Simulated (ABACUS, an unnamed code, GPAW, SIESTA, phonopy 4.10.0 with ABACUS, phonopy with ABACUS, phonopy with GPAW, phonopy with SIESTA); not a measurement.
**TlI (Pm-3m): modes at Γ in several programs**

Is this structure of TlI (Pm-3m) stable at the zone centre, and do the programs agree?

Calculated with ABACUS 3.10.1; DFT LDA, scalar-relativistic, plane waves, PseudoDojo norm-conserving pseudopotentials (first level).

The database entry behind the starting cell differs from later determinations by our own check (0.1 to 0.3 % short, probably kX units), so it need not match the best structure at ambient conditions.

## Step 1: Set-up

It takes space group Pm-3m (No. 221, cubic). The conventional cell has a = 4.198 Å, b = 4.198 Å, c = 4.198 Å, α = 90.00°, β = 90.00°, γ = 90.00°. Tl has 8 I at 3.64 Å nearest. I has 8 Tl at 3.64 Å nearest. Farther neighbours and most contacts between anions are not listed.

## Step 2: A first look

A cheap run with smearing and empty bands tells whether the crystal has a gap, which sets the smearing width and the k meshes later on.

This step: DFT LDA, scalar-relativistic, plane waves, PAW; PAW set soft_1 (unnamed code).

input.yaml

```yaml
crystal:
  lattice:
    - [4.198, 0.0, 0.0]
    - [0.0, 4.198, 0.0]
    - [0.0, 0.0, 4.198]
  atoms:
    - { symbol: Tl, position: [0.0, 0.0, 0.0] }
    - { symbol: I, position: [0.5, 0.5, 0.5] }
kpoints:
  mp_grid: { grid: [4, 4, 4] }
hamiltonian:
  xc: lda
  pseudopotentials: { kind: paw, paw: { folder: soft_1 }, xc_functional: pbe }
scf:
  occupations: { method: gaussian, width: 0.1 }
output:
  forces: true
  stress: true
  eigenvalues: true
```

Launch:

```
dft run input.yaml --threads 2 --pin off --max-ram 5120MiB --backend cpu --events-out ev --progress --plain --runs-dir out
```

Numbers of over 12 decimals in the logs are rounded to 6 here.

What it wrote:

```text
Engine: dft, x86_64-unknown-linux-gnu
Pseudopotentials: kind: paw
Pseudopotential: Tl, paw, valence charge 13, recommended cutoff 420 eV (normal), soft_1/Tl.paw
Pseudopotential: I, paw, valence charge 17, recommended cutoff 420 eV (normal), soft_1/I.paw
Functional definition: SPW92
  exchange = slater_x
  correlation = pw_c
Crystal: 2 atoms, lattice volume = 73.982 Å³
Basis set: ecut = 420 eV, 1419 PW (Γ)
Bands: 19, of which v1, the nominal top of the filled ones, is band 15 counted from 1 (14 counted from 0)
Symmetry: 48 space group operations
Space group: Pm-3m (ITA 221), of the structure as read, at distance tolerance 4.2e-5 Å
k-points: 10 of 64
Non-local potential: Tl, projectors of the file, l = 0: 2, l = 1: 2, l = 2: 2, l = 3: 1
Non-local potential: I, projectors of the file, l = 0: 2, l = 1: 2, l = 2: 2, l = 3: 1
[...]
E_ewald      = -2836.603149
  E_core_change = 0.639749  (= ΣΔE_core)
  E_smearing   = -0.000000  (= −TS)
  E_closure    = -0.000000  (closes the sum)
  Σ components = -18505.132833   (vs F -18505.132833, Δ=0.00e0)
--- Forces (eV/Å), atoms counted from 1 ---
  atom   1  Tl     0.00000000    -0.00000000     0.00000000
  atom   2  I      0.00000000    -0.00000000     0.00000000
  max |Σ_I F_I| component: 2.12e-29 eV/Å
--- Stress (GPa, compression-positive) ---
       -1.964446       0.000000       0.000000
        0.000000      -1.964446      -0.000000
        0.000000      -0.000000      -1.964446
  P = ⅓ Tr σ = -1.9644 GPa (-19.644 kbar)
--- Band table (eV; the first three rows and the last of 10) ---
  k-point 0: bands = [... 11 lower, 1.3860, 5.0432, 5.0432, 5.0432, 11.7278, 11.7278, 12.3644, 12.3644]
  k-point 1: bands = [... 11 lower, 0.8523, 5.2329, 5.3296, 5.3296, 9.6651, 11.4734, 11.4734, 12.0850]
  k-point 2: bands = [... 11 lower, 0.3114, 5.6748, 5.6748, 5.9337, 7.7430, 10.6130, 10.6130, 12.6903]
  k-point 9: bands = [... 11 lower, 2.4450, 4.2622, 4.2622, 4.2622, 7.4999, 7.4999, 7.4999, 18.5888]
[key lines of the parts left out:]
SCF converged after 7 iterations
Free energy (F): -18505.132833 eV
Fermi energy:    6.716811 eV
```

It took 0.61 s on 2 threads of Intel Xeon at 2.80GHz (Skylake/Cascade Lake), shared host; peak memory 0.36 GiB.

Numbers from this step:

```
pressure          : -1.964 GPa
gap on the k-mesh : 1.566 eV
volume per atom   : 36.99 Å³
```

A gap of 1.6 eV opens on this mesh, so the crystal is taken as an insulator; the start stands at -2.0 GPa.

## Step 3: The level's own cell, ABACUS LDA

A level has its own equilibrium cell, which is sought here; levels that aren't relaxed below take the first one's cell. Plane waves with PseudoDojo NC potentials: the basis doesn't move with the atoms and converges with the cutoff.

This step: DFT LDA, scalar-relativistic, plane waves, PseudoDojo norm-conserving pseudopotentials (ABACUS 3.10.1).

relax.py

```python
import os
import numpy as np
from ase.io import read, write
import re
import subprocess
from ase.calculators.calculator import Calculator, all_changes
from ase.data import atomic_masses, atomic_numbers
from ase.units import Bohr, GPa
from ase.constraints import FixSymmetry
from ase.optimize import BFGS
from ase.filters import FrechetCellFilter

INPUT = """INPUT_PARAMETERS
calculation scf
basis_type pw
dft_functional lda
ecutwfc 73.0
pseudo_dir ../pseudo
smearing_method gauss
smearing_sigma 0.002
scf_thr 1e-10
scf_nmax 200
mixing_type broyden
mixing_beta 0.5
symmetry 1
cal_force 1
cal_stress 1
"""
KPT = "K_POINTS\n0\nGamma\n6 6 6 0 0 0\n"


class Abacus(Calculator):
    implemented_properties = ['energy', 'free_energy', 'forces', 'stress']

    def calculate(self, atoms=None, properties=None, system_changes=all_changes):
        super().calculate(atoms, properties, system_changes)
        a, d = self.atoms, self.directory
        elements = list(dict.fromkeys(a.symbols))
        stru = 'ATOMIC_SPECIES\n' + ''.join(f'{e} {atomic_masses[atomic_numbers[e]]:.4f} {e}.upf\n' for e in elements)
        stru += f'\nLATTICE_CONSTANT\n{1 / Bohr:.10f}\n\nLATTICE_VECTORS\n' + ''.join('%.10f %.10f %.10f\n' % tuple(v) for v in a.cell)
        stru += '\nATOMIC_POSITIONS\nDirect\n'
        for e in elements:
            x = a.get_scaled_positions(wrap=False)[a.symbols == e]
            stru += f'\n{e}\n0.0\n{len(x)}\n' + ''.join('%.10f %.10f %.10f 1 1 1\n' % tuple(v) for v in x)
        os.makedirs(d, exist_ok=True)
        for name, text in (('INPUT', INPUT), ('KPT', KPT), ('STRU', stru)):
            open(f'{d}/{name}', 'w').write(text)
        subprocess.run('abacus > abacus.out', shell=True, cwd=d, check=True)
        log = open(f'{d}/OUT.ABACUS/running_scf.log').read()
        if 'convergence has not been achieved' in log:
            raise RuntimeError('SCF not converged')
        rows = lambda head, n, k: np.array([l.split()[-3:] for l in log.split(head)[-1].split('\n') if len(l.split()) == k and re.search(r'\d\.\d', l)][:n], float)
        self.results['energy'] = self.results['free_energy'] = float(re.findall(r'!FINAL_ETOT_IS\s+(\S+)', log)[-1])
        self.results['forces'] = rows('TOTAL-FORCE (eV/Angstrom)', len(a), 4)
        if 'TOTAL-STRESS' in log:
            self.results['stress'] = -rows('TOTAL-STRESS (KBAR)', 3, 3).flat[[0, 4, 8, 5, 2, 1]] * 0.1 * GPa


def calculator(label):
    return Abacus(directory=label)

atoms = read('POSCAR')
atoms.set_constraint(FixSymmetry(atoms, symprec=1e-3))
atoms.calc = calculator('relax')
opt = BFGS(FrechetCellFilter(atoms), trajectory='relax.traj')
if not opt.run(fmax=0.002, steps=80):
    raise RuntimeError('relaxation not converged')
print('cell', atoms.cell.cellpar().round(4), 'volume per atom', round(atoms.get_volume() / len(atoms), 4))
```

POSCAR

```
Tl I 
 1.0000000000000000
     4.1980000000000004    0.0000000000000000    0.0000000000000000
     0.0000000000000000    4.1980000000000004    0.0000000000000000
     0.0000000000000000    0.0000000000000000    4.1980000000000004
 Tl  I  
   1   1
Direct
  0.0000000000000000  0.0000000000000000  0.0000000000000000
  0.5000000000000000  0.5000000000000000  0.5000000000000000
```

Launch:

```
OMP_NUM_THREADS=2 python relax.py
```

What it wrote:

```text
Info: Local MPI proc number: 1,OpenMP thread number: 2,Total thread number: 2,Local thread limit: 64
Info: Local MPI proc number: 1,OpenMP thread number: 2,Total thread number: 2,Local thread limit: 64
Info: Local MPI proc number: 1,OpenMP thread number: 2,Total thread number: 2,Local thread limit: 64
Info: Local MPI proc number: 1,OpenMP thread number: 2,Total thread number: 2,Local thread limit: 64
Info: Local MPI proc number: 1,OpenMP thread number: 2,Total thread number: 2,Local thread limit: 64
      [clock times left out]
Step          Energy          fmax
BFGS:    0    -2006.033961        0.500193
BFGS:    1    -2006.044098        0.453145
BFGS:    2    -2006.083545        0.096467
BFGS:    3    -2006.085183        0.013942
BFGS:    4    -2006.085213        0.000290
cell [ 4.0629  4.0629  4.0629 90.     90.     90.    ] volume per atom 33.5339
```

The steps of the relaxation:

| step | energy less that of the first step (eV) | volume (Å³) |
| --- | --- | --- |
| 1 | 0.0000 | 73.98 |
| 2 | -0.0101 | 73.19 |
| 3 | -0.0496 | 66.01 |
| 4 | -0.0512 | 67.22 |
| 5 | -0.0513 | 67.07 |

| conventional cell, symmetrised | before | after | change |
| --- | --- | --- | --- |
| a (Å) | 4.198 | 4.063 | -3.2 % |
| b (Å) | 4.198 | 4.063 | -3.2 % |
| c (Å) | 4.198 | 4.063 | -3.2 % |
| volume (Å³/atom) | 36.99 | 33.53 | -9.3 % |

The relaxed structure:

```
Tl I
1.0
     4.06292    0.00000    0.00000
     0.00000    4.06292    0.00000
     0.00000    0.00000    4.06292
Tl I
1 1
Direct
  0.00000 0.00000 0.00000
  0.50000 0.50000 0.50000
```

Numbers from this step:

```
volume per atom : 33.53 Å³
```

The cutoff is raised for this step, since the stress converges more slowly than the forces and a low one would shrink the cell.

## Step 4: Displaced cells, ABACUS LDA (own cell)

At the zone centre all cells move alike, so single atoms of the unit cell are moved, by 0.03 Å along the few directions that symmetry leaves unlike.

forces.py, as its differences from relax.py of step 3:

```diff
@@ -8,5 +8,3 @@
 from ase.units import Bohr, GPa
-from ase.constraints import FixSymmetry
-from ase.optimize import BFGS
-from ase.filters import FrechetCellFilter
+from glob import glob
 
@@ -16,3 +14,3 @@
 dft_functional lda
-ecutwfc 73.0
+ecutwfc 62.0
 pseudo_dir ../pseudo
@@ -26,3 +24,3 @@
 cal_force 1
-cal_stress 1
+cal_stress 0
 """
@@ -61,8 +59,8 @@
 
-atoms = read('POSCAR')
-atoms.set_constraint(FixSymmetry(atoms, symprec=1e-3))
-atoms.calc = calculator('relax')
-opt = BFGS(FrechetCellFilter(atoms), trajectory='relax.traj')
-if not opt.run(fmax=0.002, steps=80):
-    raise RuntimeError('relaxation not converged')
-print('cell', atoms.cell.cellpar().round(4), 'volume per atom', round(atoms.get_volume() / len(atoms), 4))
+forces = []
+for name in sorted(glob('POSCAR-*')):
+    atoms = read(name, format='vasp')
+    atoms.calc = calculator(name.replace('POSCAR', 'disp'))
+    forces.append(atoms.get_forces())
+    print(name, 'energy', round(atoms.get_potential_energy(), 6), 'eV  largest force', round(float(abs(forces[-1]).max()), 5), 'eV/A', flush=True)
+np.save('forces.npy', np.array(forces))
```

POSCAR

```
Tl I 
 1.0000000000000000
     4.0629172999999996    0.0000000000000000    0.0000000000000000
     0.0000000000000000    4.0629172999999996    0.0000000000000000
     0.0000000000000000    0.0000000000000000    4.0629172999999996
 Tl  I  
   1   1
Direct
  0.0000000000000000  0.0000000000000000  0.0000000000000000
  0.5000000000000000  0.5000000000000000  0.5000000000000000
```

displace.py

```python
import phonopy
from phonopy.interface.calculator import read_crystal_structure, write_supercells_with_displacements

cell, info = read_crystal_structure('POSCAR', interface_mode='vasp')
ph = phonopy.Phonopy(cell, supercell_matrix=[1, 1, 1], primitive_matrix='P')
ph.generate_displacements(distance=0.03)
write_supercells_with_displacements('vasp', ph.supercell, ph.supercells_with_displacements)
ph.save('phonopy_disp.yaml')
print(len(ph.supercells_with_displacements), 'displaced supercells of', len(ph.supercell), 'atoms')
```

Launch:

```
python displace.py
OMP_NUM_THREADS=2 python forces.py
```

What it wrote:

```text
Info: Local MPI proc number: 1,OpenMP thread number: 2,Total thread number: 2,Local thread limit: 64
POSCAR-001 energy -2006.081906 eV  largest force 0.01223 eV/A
Info: Local MPI proc number: 1,OpenMP thread number: 2,Total thread number: 2,Local thread limit: 64
POSCAR-002 energy -2006.081856 eV  largest force 0.01226 eV/A
```

Worked out from the results:

- net force left over, by displaced cell: 0, 0 eV/Å

The largest force component is 0.012 eV/Å.

## Step 5: Force constants by phonopy, ABACUS LDA (own cell)

Forces over shifts give the constants, symmetry fills in the rest, and the drift of the forces is removed so that the acoustic modes vanish at Γ.

phonons.py

```python
import numpy as np
import phonopy

ph = phonopy.load('phonopy_disp.yaml', produce_fc=False, is_nac=False)
f = np.load('forces.npy')
ph.forces = f - f.mean(axis=1, keepdims=True)
ph.produce_force_constants()
ph.symmetrize_force_constants()
ph.run_qpoints([[0, 0, 0]])
print('THz', np.round(ph.qpoints.frequencies[0], 3))
ph.set_irreps([0, 0, 0], degeneracy_tolerance=0.05)
ph.show_irreps()
```

Launch:

```
python phonons.py
```

What it wrote:

```text
THz [-0.    -0.    -0.     1.129  1.129  1.129]

-------------------------------
  Irreducible representations
-------------------------------
q-point: [0. 0. 0.]
Point group: m-3m
Point group at q-point: m-3m

Original rotation matrices:

     1         2         3         4         5         6
 --------  --------  --------  --------  --------  --------
  1  0  0  -1  0  0   0 -1  0   0  1  0  -1  0  0   1  0  0
  0  1  0   0 -1  0   1  0  0  -1  0  0   0 -1  0   0  1  0
  0  0  1   0  0 -1   0  0  1   0  0 -1   0  0  1   0  0 -1

     7         8         9        10        11        12
 --------  --------  --------  --------  --------  --------
  0  1  0   0 -1  0   1  0  0  -1  0  0   0 -1  0   0  1  0
 -1  0  0   1  0  0   0 -1  0   0  1  0  -1  0  0   1  0  0
  0  0  1   0  0 -1   0  0 -1   0  0  1   0  0 -1   0  0  1

    13        14        15        16        17        18
 --------  --------  --------  --------  --------  --------
 -1  0  0   1  0  0   0  1  0   0 -1  0   0  0  1   0  0 -1
  0  1  0   0 -1  0   1  0  0  -1  0  0   1  0  0  -1  0  0
  0  0 -1   0  0  1   0  0 -1   0  0  1   0  1  0   0 -1  0

    19        20        21        22        23        24
 --------  --------  --------  --------  --------  --------
  0  0  1   0  0 -1   0  0  1   0  0 -1   0  0  1   0  0 -1
  0 -1  0   0  1  0  -1  0  0   1  0  0   0  1  0   0 -1  0
  1  0  0  -1  0  0   0 -1  0   0  1  0  -1  0  0   1  0  0

    25        26        27        28        29        30
 --------  --------  --------  --------  --------  --------
  0  0 -1   0  0  1   0  0 -1   0  0  1   0  0 -1   0  0  1
  1  0  0  -1  0  0   0 -1  0   0  1  0  -1  0  0   1  0  0
  0 -1  0   0  1  0  -1  0  0   1  0  0   0  1  0   0 -1  0

    31        32        33        34        35        36
 --------  --------  --------  --------  --------  --------
  0  0 -1   0  0  1   0  1  0   0 -1  0   1  0  0  -1  0  0
[...]
37        38        39        40        41        42
 --------  --------  --------  --------  --------  --------
[...]
43        44        45        46        47        48
 --------  --------  --------  --------  --------  --------
[...]
Transformation matrix:

 1.000  0.000  0.000
 0.000  1.000  0.000
 0.000  0.000  1.000

Rotation matrices after transformation matrix:

     E         i        C4        S4       C4^2       sgh
 --------  --------  --------  --------  --------  --------
[...]
C4        S4       C4^2       sgh       C2        sgd
 --------  --------  --------  --------  --------  --------
[...]
C4^2       sgh       C2        sgd       C3        S6
 --------  --------  --------  --------  --------  --------
[...]
C2        sgd       C3        S6        C4        S4
 --------  --------  --------  --------  --------  --------
[...]
C3        S6        C2        sgd       C3        S6
 --------  --------  --------  --------  --------  --------
[...]
C4        S4        C3        S6        C4        S4
 --------  --------  --------  --------  --------  --------
[...]
0  1  0   0 -1  0   0  0  1   0  0 -1   0  0  1   0  0 -1
  1  0  0  -1  0  0   1  0  0  -1  0  0   0 -1  0   0  1  0

    C3        S6        C2        sgd       C3        S6
 --------  --------  --------  --------  --------  --------
  0 -1  0   0  1  0  -1  0  0   1  0  0   0 -1  0   0  1  0
  0  0  1   0  0 -1   0  0  1   0  0 -1   0  0 -1   0  0  1
 -1  0  0   1  0  0   0  1  0   0 -1  0   1  0  0  -1  0  0

    C2        sgd       C3        S6        C4        S4
 --------  --------  --------  --------  --------  --------
 -1  0  0   1  0  0   0  1  0   0 -1  0   1  0  0  -1  0  0
  0  0 -1   0  0  1   0  0 -1   0  0  1   0  0 -1   0  0  1
  0 -1  0   0  1  0  -1  0  0   1  0  0   0  1  0   0 -1  0

Character table:

  1 (  -0.000): T1u
    ( 3,   0.0) ( 3, 180.0) ( 1,   0.0) ( 1, 180.0) ( 1, 180.0) ( 1,   0.0)
    ( 1,   0.0) ( 1, 180.0) ( 1, 180.0) ( 1,   0.0) ( 1, 180.0) ( 1,   0.0)
    ( 1, 180.0) ( 1,   0.0) ( 1, 180.0) ( 1,   0.0) ( 0,   0.0) ( 0,   0.0)
    ( 1, 180.0) ( 1,   0.0) ( 0,   0.0) ( 0,   0.0) ( 1,   0.0) ( 1, 180.0)
    ( 0,   0.0) ( 0,   0.0) ( 1, 180.0) ( 1,   0.0) ( 0,   0.0) ( 0,   0.0)
    ( 1,   0.0) ( 1, 180.0) ( 0,   0.0) ( 0,   0.0) ( 1,   0.0) ( 1, 180.0)
    ( 0,   0.0) ( 0,   0.0) ( 1, 180.0) ( 1,   0.0) ( 0,   0.0) ( 0,   0.0)
    ( 1, 180.0) ( 1,   0.0) ( 0,   0.0) ( 0,   0.0) ( 1,   0.0) ( 1, 180.0)

  4 (   1.129): T1u
    ( 3,   0.0) ( 3, 180.0) ( 1,   0.0) ( 1, 180.0) ( 1, 180.0) ( 1,   0.0)
    ( 1,   0.0) ( 1, 180.0) ( 1, 180.0) ( 1,   0.0) ( 1, 180.0) ( 1,   0.0)
    ( 1, 180.0) ( 1,   0.0) ( 1, 180.0) ( 1,   0.0) ( 0,   0.0) ( 0,   0.0)
    ( 1, 180.0) ( 1,   0.0) ( 0,   0.0) ( 0,   0.0) ( 1,   0.0) ( 1, 180.0)
    ( 0,   0.0) ( 0,   0.0) ( 1, 180.0) ( 1,   0.0) ( 0,   0.0) ( 0,   0.0)
    ( 1,   0.0) ( 1, 180.0) ( 0,   0.0) ( 0,   0.0) ( 1,   0.0) ( 1, 180.0)
    ( 0,   0.0) ( 0,   0.0) ( 1, 180.0) ( 1,   0.0) ( 0,   0.0) ( 0,   0.0)
    ( 1, 180.0) ( 1,   0.0) ( 0,   0.0) ( 0,   0.0) ( 1,   0.0) ( 1, 180.0)
```

Worked out from the results:

```
highest optical zone-centre mode (no LO-TO term) : 37.66 cm⁻¹
lowest optical zone-centre mode                  : 37.66 cm⁻¹
```

No LO-TO term; unit eigenvectors of the mass-weighted matrix. The modes at Γ (shares of kinetic energy by element, %):

| mode | frequency (cm⁻¹) | symmetry | Tl % | I % |
| --- | --- | --- | --- | --- |
| 1 | 0.0 | T1u | 62 | 38 |
| 2 | 0.0 | T1u | 62 | 38 |
| 3 | 0.0 | T1u | 62 | 38 |
| 4 | 37.7 | T1u | 38 | 62 |
| 5 | 37.7 | T1u | 38 | 62 |
| 6 | 37.7 | T1u | 38 | 62 |

Displacements in mode 6 (37.7 cm⁻¹), the largest set to 1:
```
Tl1  0.00  0.07 -0.62
I2   0.00 -0.12  1.00
```

The lowest optical mode at Γ lies at 38 cm⁻¹.

## Step 6: Forces on displaced atoms, GPAW LDA

Plane waves don't move with the atoms and converge with the cutoff; the PAW setups add fixed atomic parts.

This step: DFT LDA, scalar-relativistic, plane waves, GPAW PAW setups (GPAW 26.7.0).

forces.py

```python
import os
import numpy as np
from ase.io import read, write
from gpaw import GPAW, PW, FermiDirac
from glob import glob
from ase.parallel import parprint, world

def calculator(label):
    return GPAW(mode=PW(500), xc='LDA', kpts={'size': (6, 6, 6), 'gamma': True}, occupations=FermiDirac(0.01),
                convergence={'forces': 1e-4, 'density': 1e-7}, maxiter=200, txt=label + '.txt')

forces = []
for name in sorted(glob('POSCAR-*')):
    atoms = read(name, format='vasp')
    atoms.calc = calculator(name.replace('POSCAR', 'disp'))
    forces.append(atoms.get_forces())
    parprint(name, 'energy', round(atoms.get_potential_energy(), 6), 'eV  largest force', round(float(abs(forces[-1]).max()), 5), 'eV/A', flush=True)
if world.rank == 0:
    np.save('forces.npy', np.array(forces))
```

POSCAR is that of step 4.

displace.py is that of step 4.

Launch:

```
python displace.py
mpirun -n 2 gpaw python forces.py
```

What it wrote:

```text
POSCAR-001 energy -6.28314 eV  largest force 0.01113 eV/A
POSCAR-002 energy -6.283141 eV  largest force 0.01104 eV/A
```

Numbers from this step:

```
net force left over, by displaced cell : 9.00e-5, 0 eV/Å
```

The largest force component is 0.011 eV/Å.

(Continued in part 2 of 2.)

[Host names and launcher messages were left out of these logs when they were recorded.]

[Logs are printed without paths, hosts, clocks, repeated set-up lines and the standing remarks that a program may print on its own settings, such as how far it seeks lower states.]

[Hosts, paths, dates, database ids (printed as entryN), source tags and the programs' standing remarks are cut or masked in the printed files.]
